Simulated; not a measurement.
# SrAl2Pb2 with W on a Pb site: unfolded bands, part 3 of 4

How much of the parent's band structure survives the defect in SrAl2Pb2 with W on a Pb site? Spin–orbit coupling is left out of the bands unless a step names it.

DFT, PBEsol, plane-wave PAW, default files, scalar-relativistic.

So far: Set-up; Relaxing the atoms; Unfolding onto the small cell.

## 3. Unfolding onto the small cell (continued)

The intensity has structure finer than the step of the table below, so its rows give means over 1 eV, whole bins alone (the curve runs from -20.0 to 1.43 eV). Peaks (eV: height): W L-beta5 -1.5: 100.0; Al K-beta -9.8: 31.3, -2.9: 99.8; Al K-beta, E along x -9.9: 35.2, -3.2: 81.1; Al K-beta, E along y -9.9: 35.2, -3.2: 81.1; Al K-beta, E along z -9.6: 24.1, -2.8: 145.

Shapes are the site's partial DOS without matrix elements, which overweights lines from ligand s bands. The intensity by emission energy less the core level's binding energy, zero at the Fermi level; means over each step; values in % of the unpolarised maximum:

```
emission energy less the core level's binding energy (eV)  W L-beta5  Al K-beta  Al K-beta, E along x  Al K-beta, E along y  Al K-beta, E along z  Al L2,3
                                                      -19       3.16       2.16                  1.90                  1.90                  2.68    0.825
                                                      -18       3.63       5.95                  5.26                  5.26                  7.33     3.47
                                                      -17       4.06       5.50                  5.18                  5.18                  6.13     3.99
                                                      -16       4.48       2.20                  2.16                  2.16                  2.27     1.10
                                                      -15       4.99       1.58                  1.65                  1.65                  1.44    0.806
                                                      -14       5.72       1.89                  2.08                  2.08                  1.51     1.12
                                                      -13       6.74       3.34                  3.84                  3.84                  2.33     2.77
                                                      -12       8.14       9.99                  12.0                  12.0                  5.98     15.4
                                                      -11       9.97       25.2                  30.0                  30.0                  15.4     26.4
                                                      -10       12.3       30.6                  34.7                  34.7                  22.3     20.6
                                                       -9       15.5       21.6                  23.5                  23.5                  17.9     10.3
                                                       -8       20.0       9.87                  11.0                  11.0                  7.50     8.44
                                                       -7       26.7       16.0                  18.4                  18.4                  11.1     39.1
                                                       -6       36.2       25.9                  28.5                  28.5                  20.7     85.7
                                                       -5       48.9       40.7                  42.5                  42.5                  37.0     60.6
                                                       -4       65.1       66.5                  66.1                  66.1                  67.3     30.0
                                                       -3       83.3       94.7                  77.1                  77.1                   130     22.5
                                                       -2       97.1       76.8                  56.5                  56.5                   117     31.1
                                                       -1       97.0       55.0                  42.7                  42.7                  79.2     31.3
                                                        0       81.1       30.3                  23.4                  23.4                  41.8     23.6
```

Shapes are the site's partial DOS without matrix elements, which overweights lines from ligand s bands. Emission peaks, by row:

```
                line  energy (eV)  height (%)
           W L-beta5         -1.5         100
           Al K-beta       -17.55       7.469
           Al K-beta         -9.8        31.3
           Al K-beta         -2.9         100
Al K-beta, E along x        -17.5       6.835
Al K-beta, E along x         -9.9       35.19
Al K-beta, E along x         -3.2        81.2
Al K-beta, E along x         -0.4       36.08
Al K-beta, E along y        -17.5       6.835
Al K-beta, E along y         -9.9       35.19
Al K-beta, E along y         -3.2        81.2
Al K-beta, E along y         -0.4       36.08
Al K-beta, E along z       -17.65       8.816
Al K-beta, E along z         -9.6       24.14
Al K-beta, E along z         -2.8         145
             Al L2,3       -17.45        5.84
             Al L2,3       -11.15       28.72
             Al L2,3         -7.1       41.58
             Al L2,3         -6.1         100
             Al L2,3        -1.75       34.87
             Al L2,3           -1       34.83
             Al L2,3         -0.3       48.99
```

Electrostatic potential energy in the ac plane at fractional y = 0.122, through the centre, with atoms of W and Pb and Al within 0.45 Å of it. With pseudopotentials it is smooth inside the atoms' cores, unlike the true potential.

Ten even steps from '0' (-32 eV) to '9' (14 eV), each cell a mean:
```
789996200379998766
899972000179998777
999950000389999888
999850002799999999
999874347899999999
876788877678999999
566689866656899997
786688767756899975
776688667757999865
556898655568999875
678898766789999987
888788889999999998
863237899999999999
510005899999999998
112106999999999997
011028999888899996
200379998777889996
656899998767899998
889999998778899999
999999998889999999
999999999999999999
899999999999999998
889999998999999887
789999865789999876
```
Columns run along a (6.3 Å; values clipped at the 3rd and 97th percentile), rows up along c (9.0 Å). Atoms in or near the plane, at fractional coordinates: W at (0.40, 0.90), Pb at (0.11, 0.37), Al at (0.05, 0.66), Al at (0.48, 0.66).

Valence density in the ac plane at fractional y = 0.122, through the centre, with atoms of W and Pb and Al within 0.45 Å of it. It is the smooth field of the valence electrons, not physical close to the nuclei.

Ten steps, logarithmic in the rise over the least value, from '0' (0.1 e/Å³) to '9' (6.8 e/Å³), each cell a mean:
```
321124788642112344
211247999742112333
112358998642111111
122358987432110000
123456665432100001
223344444332110011
212333332222111112
001233320012211121
001233210012211221
112222211122111221
222222222211111122
233433321110000112
346654321000000012
578875311000000013
699974210000000124
799863210122110124
677642111333211124
454321012343210123
222110012332100012
111000001221000001
000000011110000000
110000111111000011
210001222221100123
321112355432111244
```
Columns run along a (6.3 Å), rows up along c (9.0 Å). Atoms in or near the plane, at fractional coordinates: W at (0.40, 0.90), Pb at (0.11, 0.37), Al at (0.05, 0.66), Al at (0.48, 0.66).

ELF in the ac plane at fractional y = 0.122, through the centre, with atoms of W and Pb and Al within 0.45 Å of it. It is the smooth field of the valence electrons, not physical close to the nuclei.

Values, 13 rows by 16 columns, each cell a mean:
```
0.26 0.15 0.31 0.32 0.32 0.56 0.58 0.65 0.51 0.27 0.36 0.26 0.10 0.29 0.56 0.52
0.19 0.43 0.48 0.31 0.53 0.61 0.43 0.60 0.40 0.39 0.51 0.31 0.09 0.10 0.14 0.12
0.54 0.70 0.65 0.45 0.38 0.45 0.45 0.45 0.58 0.69 0.61 0.36 0.14 0.08 0.12 0.28
0.26 0.24 0.35 0.65 0.63 0.61 0.57 0.34 0.25 0.28 0.42 0.34 0.22 0.22 0.33 0.37
0.09 0.11 0.21 0.62 0.66 0.59 0.16 0.11 0.10 0.22 0.45 0.34 0.28 0.36 0.45 0.16
0.35 0.45 0.48 0.44 0.47 0.54 0.44 0.30 0.34 0.41 0.33 0.25 0.27 0.37 0.44 0.35
0.50 0.43 0.38 0.37 0.39 0.48 0.51 0.40 0.27 0.20 0.16 0.15 0.17 0.24 0.35 0.48
0.35 0.21 0.11 0.20 0.36 0.40 0.41 0.23 0.10 0.07 0.06 0.06 0.09 0.21 0.39 0.41
0.30 0.13 0.14 0.30 0.39 0.42 0.26 0.10 0.18 0.31 0.28 0.11 0.08 0.28 0.44 0.38
0.37 0.37 0.37 0.38 0.36 0.21 0.08 0.19 0.47 0.56 0.38 0.11 0.09 0.27 0.40 0.38
0.26 0.26 0.24 0.20 0.14 0.08 0.07 0.13 0.22 0.19 0.10 0.07 0.10 0.16 0.22 0.25
0.10 0.07 0.06 0.13 0.22 0.26 0.23 0.20 0.20 0.23 0.26 0.23 0.13 0.07 0.07 0.10
0.37 0.13 0.11 0.28 0.33 0.27 0.28 0.29 0.25 0.27 0.35 0.29 0.10 0.14 0.38 0.51
```
Columns run along a (6.3 Å), rows up along c (9.0 Å). Atoms in or near the plane, at fractional coordinates: W at (0.40, 0.90), Pb at (0.11, 0.37), Al at (0.05, 0.66), Al at (0.48, 0.66).

The spectra weight each projected shell by its atomic cross section (Dirac–Hartree–Slater) and angular factor, for unpolarised light with the analyser at 45° from the beam. Broadening, on top of any smearing of the DOS itself: a Gaussian of 0.45 eV and a Lorentzian of 0.2 eV plus 0.05 times the binding energy (full widths), Fermi edge at 20 K. Curves are cut 10 eV under the photon energy, above any shell that the free atom's threshold puts out of reach, or at the lower edge of the window: 11.2 eV at 21.2 eV, 20 eV at 150 eV, 20 eV at 1486.7 eV, 20 eV at 2150 eV and 20 eV at 5414.7 eV. A star in tables and legends marks shells that hold the states left over by the projection (1.2 % of the filled ones), a stand-in for orbitals that the files don't project on. Dipole terms alone, which is rough above 3 keV; no background, satellites or final-state effects.

Share of each shell in the spectrum's area (%), by photon energy:

```
 shell  21.2 eV  150 eV  1486.7 eV  2150 eV  5414.7 eV
 Al 3s      1.4     3.6        0.7      0.6        0.5
 Al 3p      2.1     5.7        0.2      0.1        0.0
 Pb 6s      4.4     2.0        1.4      1.6        3.0
 Pb 6p     28.9     3.0        1.8      2.1        3.5
 Pb 5d      0.0    61.2       80.5     81.5       80.7
 Sr 4p      0.0    22.0       12.2     11.2        9.8
  W 5d     56.3     1.3        2.7      2.6        2.2
Sr 4d*      6.6     0.9        0.1      0.1        0.0
```

Cross sections used, in Mb an electron:

```
 shell  21.2 eV  150 eV  1486.7 eV  2150 eV  5414.7 eV
 Al 3s     0.15   0.028     3.5e-4   1.4e-4     1.3e-5
 Al 3p    0.070   0.018     4.0e-5   1.2e-5     4.4e-7
 Pb 6s     0.31   0.010     4.9e-4   2.7e-4     5.5e-5
 Pb 6p     0.99  0.0060     2.8e-4   1.6e-4     3.0e-5
 Pb 5d        -   0.051     0.0037   0.0018     2.0e-4
 Sr 4p        -   0.046     0.0018   7.7e-4     7.3e-5
  W 5d      5.5   0.012     0.0015   6.8e-4     6.4e-5
Sr 4d*      2.5   0.028     2.4e-4   7.3e-5     2.6e-6
```

The largest force component on a free atom is 0.009 eV/Å, so the atoms are at rest for these settings too. At the Fermi level the DOS is 9.68 states/eV a cell, and on the broadened curves Al 3p holds 25 % of the total there.

Measured cost of this study's runs, whether or not they are used above (PBEsol, Sr4Al8Pb7W, 20 atoms, k-mesh 6×6×6, cutoff 420 eV), all on 2 threads of Arm Neoverse V1, shared host:

| run | wall time |
| --- | --- |
| relaxation of atoms | 16 min |
| SCF, states at listed k-points and DOS | 7.2 min |
| SCF and states at listed k-points (altered settings) | 5.6 min |

(Continued in part 4 of 4.)

[Logs are printed without paths, hosts, clocks, repeated set-up lines and the standing remarks that a program may print on its own settings, such as how far it seeks lower states.]

[Hosts, paths, dates, database ids (printed as entryN), source tags and the programs' standing remarks are cut or masked in the printed files.]

[Maps of the electrostatic potential energy from the program leave out the sawtooth potential of an applied field or a dipole correction, so their vacuum need not be flat; work functions include it.]
